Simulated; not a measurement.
# KGeF3 (model structure): convergence and level of theory in optics, part 2 of 2

Aim: to see which settings the spectrum of KGeF3 (model structure) depends on, and what each costs. The cell was made here by substitution or stacking, whether or not such a phase is known. It was built so: All Pb replaced by Ge and Rb replaced by K in the Pm-3m structure of RbPbF3.

DFT, PBE, plane-wave PAW, default files, scalar-relativistic, independent-particle optical response without local fields.

So far, electronic dielectric constant ε∞, mean over x, y and z (by symmetry where fewer were run): step 3 (spectrum) 3.67.

**6. Line width, 0.03 eV**

Only the lines' width or shape changes, not the transitions.

input.yaml reads:

```yaml
crystal:
  lattice:
    - [4.4504620161, 0.0, 0.0]
    - [0.0, 4.4504620161, 0.0]
    - [0.0, 0.0, 4.4504620161]
  atoms:
    - { symbol: Ge, position: [0.5, 0.5, 0.5] }
    - { symbol: K, position: [0.0, 0.0, 0.0] }
    - { symbol: F, position: [0.5, 0.5, 0.0] }
    - { symbol: F, position: [0.5, 0.0, 0.5] }
    - { symbol: F, position: [0.0, 0.5, 0.5] }
kpoints:
  mp_grid: { grid: [5, 5, 5] }
scf:
  occupations: { method: fixed }
hamiltonian:
  xc: pbe
  pseudopotentials: { kind: paw }
output:
  optics:
    e_range: [0, 40]
    de: 0.05
    sigma: 0.03
    nscf_kmesh: { grid: [6, 6, 6] }
    bands: auto
```

Command:

```bash
$ dft run input.yaml --threads 2 --pin off --max-ram 5120MiB --backend cpu --events-out ev --progress --plain --runs-dir out
```

Numbers of over 12 decimals in the logs are rounded to 6 here.

The log of the run:

```text
[...]
Crystal: 5 atoms, lattice volume = 88.149 Å³
Basis set: ecut = 420 eV, 1743 PW (Γ)
Bands: 27, of which v1, the nominal top of the filled ones, is band 22 counted from 1 (21 counted from 0)
[...]
k-points: 10 of 125
[...]
SCF 1 converged in 10 iterations: F = -8261.145311 eV  dr2 = 1.35e-13
[...]
SCF converged after 10 iterations
Free energy (F): -8261.145311 eV
[...]
Fermi energy:    4.684899 eV
[...]
(head of the table of spectra)
# eps_inf(xx yy zz) = 3.668771 3.668771 3.668771
# eps_inf_bands = all
# eps_inf_summed_bands(xx yy zz) = 3.635993 3.635993 3.635993
# eps_inf_completed(xx yy zz) = 3.668771 3.668771 3.668771
# k_sum = mesh_cells
# eps2_relative_error = 0.0016
# eps_inf_relative_error = 0.0038
# f_sum_n_eff(xx yy zz) = 24.442702 24.442702 24.442702 of n_electrons = 44.000000
# f_sum_n_eff_momentum_only(xx yy zz) = 21.300607 21.300607 21.300607
# n_bands = 97
# n_bands_set_by = photon_energy
# valid_up_to_ev = 45.790532
# evaluated_top_ev = 79.000000
# all_electron_strengths = true
# band_completion = completed
# lanczos_steps = 5
# wanted_up_to_ev = 34.105101
# change_inside_cells = 0.0003 (estimated)
```

Wall time 40 s (2 threads of Arm Neoverse V1, shared host); peak memory 0.82 GiB.

Read-outs, printed or worked out from the files:

```
electronic dielectric constant ε∞, mean over x, y and z (by symmetry where fewer were run)                                                          : 3.669
absorption onset, first axis (α over 10⁴ cm⁻¹, or the direct gap if that lies higher)                                                               : 2.009 eV
main peak of Im epsilon, first axis                                                                                                                 : 3.841 eV
centre of weight of the strongest loss peak in the window                                                                                           : 23.66 eV
photocurrent from vertical transitions in a film 500 nm thick on a perfect mirror (two passes), AM1.5G, no front reflection, all carriers collected : 14.20 mA/cm²
bands summed                                                                                                                                        : 97
spectra valid up to                                                                                                                                 : 45.79 eV
program's estimate of the k-sum error in Im epsilon                                                                                                 : 0.16 %
electrons in the f-sum                                                                                                                              : 24.44
```

The Im ε has structure finer than the step of the table below, so its rows give means over 1 eV, whole bins alone (the curve runs from 0 to 35.6 eV). Peaks (eV: height): base run 3.9: 3.85, 8.2: 2.53, 11.9: 1.79, 20.0: 1.91, 21.4: 3.58; line width, 0.03 eV 3.8: 4.03, 8.3: 2.71, 11.9: 2.02, 20.1: 2.12, 21.4: 4.03, 21.9: 3.41.

The runs together. Table of Im ε by photon energy; means over each step:

```
photon energy (eV)  base run  line width, 0.03 eV
                 1         0                    0
                 2     0.421                0.416
                 3      1.72                 1.71
                 4      3.46                 3.48
                 5      2.83                 2.84
                 6     0.838                0.823
                 7      1.15                 1.13
                 8      2.39                 2.42
                 9      1.41                 1.40
                10     0.888                0.890
                11      1.07                 1.07
                12      1.55                 1.55
                13      1.20                 1.20
                14     0.905                0.907
                15     0.700                0.699
                16     0.586                0.581
                17     0.668                0.671
                18     0.864                0.864
                19     0.971                0.974
                20      1.47                 1.47
                21      2.08                 2.11
                22      2.02                 1.97
                23     0.576                0.577
                24     0.455                0.456
                25     0.347                0.345
                26     0.334                0.334
                27     0.322                0.320
                28     0.465                0.469
                29     0.324                0.324
                30     0.322                0.321
                31     0.292                0.292
                32     0.252                0.251
                33     0.299                0.300
                34     0.244                0.245
                35     0.220                0.220
```

ε∞ stays at 3.67, the least direct gap stays at 1.99 eV, the onset goes from 1.99 to 2.01 eV and the main peak goes from 3.93 to 3.84 eV, at about the same cost.

**7. One more variant**

In this try the input is made faulty on purpose, to show what that does.

Changes to input.yaml since step 6:

```diff
@@ -15,2 +15,3 @@
   occupations: { method: fixed }
+  max_iter: 60
 hamiltonian:
@@ -22,3 +23,3 @@
     de: 0.05
-    sigma: 0.03
+    sigma: "0.1 nm"
     nscf_kmesh: { grid: [6, 6, 6] }
```

The log of the run:

```text
Error: YAML parse error: error: line 24 column 12: expected [energy], got [length] (`nm`)
  --> <input>:24:12
   |
22 |     e_range: [0, 40]
23 |     de: 0.05
24 |     sigma: "0.1 nm"
   |            ^ expected [energy], got [length] (`nm`)
25 |     nscf_kmesh: { grid: [6, 6, 6] }
26 |     bands: auto
   |
```

Run time: 0.02 s. Hardware: 2 threads; peak memory 0.022 GiB.

The run ended with an error.

The program's message: “Error: YAML parse error: error: line 24 column 12: expected [energy], got [length] (`nm`)”

The change that led to it: output.optics.sigma = "0.1 nm".

The base run's input doesn't have this fault.

**8. Runs side by side**

Missteps, static runs and runs along another axis are left out of this table.

Times are for 2 threads of Arm Neoverse V1, shared host. The series side by side:

```csv
no.,run,least direct gap on the mesh (eV),"absorption onset, first axis (α over 10⁴ cm⁻¹, or the direct gap if that lies higher) (eV)","main peak of Im epsilon, first axis (eV)","electronic dielectric constant ε∞, mean over x, y and z (by symmetry where fewer were run)",time,memory (GiB)
1,spectrum,1.989,1.989,3.931,3.670,36 s,0.82
2,spin-orbit coupling,1.836,1.942,3.949,3.677,4.2 min,1.5
3,bands for a narrow window,1.989,1.989,3.930,3.671,18 s,0.56
4,"line width, 0.03 eV",1.989,2.009,3.841,3.669,40 s,0.82
```

**9. What came out**

```yaml
electronic_dielectric_constant_eps_infinity_mean_over_x_y_and_z_by_symmetry_where_fewer_were_run_independent_particles: 3.67
absorption_onset_first_axis_alpha_over_1e4_cm_minus1_or_the_direct_gap_if_that_lies_higher: 1.99 eV
main_peak_of_im_epsilon_first_axis: 3.93 eV
centre_of_weight_of_the_strongest_loss_peak_in_the_window_first_axis: 23.7 eV
photocurrent_from_vertical_transitions_in_a_film_500_nm_thick_on_a_perfect_mirror_two_passes_am1p5g_no_front_reflection_all_carriers_collected: 14.3 mA/cm²
```

What this shows: ε∞ changes by under 1 % in “spin-orbit coupling”, “line width, 0.03 eV” and “bands for a narrow window”. Absorption passes 10⁴ cm⁻¹ from the direct gap on, 1.99 eV, inside the visible range. Across the runs of step 8 the least direct gap on the mesh runs from 1.84 eV (spin-orbit coupling) to 1.99 eV (spectrum), while the wall time spans a factor of 14. Excitons and phonon-assisted transitions are missing, and so are local fields; PBE gaps are as a rule too small, which pulls the onset down and ε∞ up. In the base run ε includes the program's bounded estimate of what the bands above those summed add.

[Logs are printed without paths, hosts, clocks, repeated set-up lines and the standing remarks that a program may print on its own settings, such as how far it seeks lower states.]

[Hosts, paths, dates, database ids (printed as entryN), source tags and the programs' standing remarks are cut or masked in the printed files.]
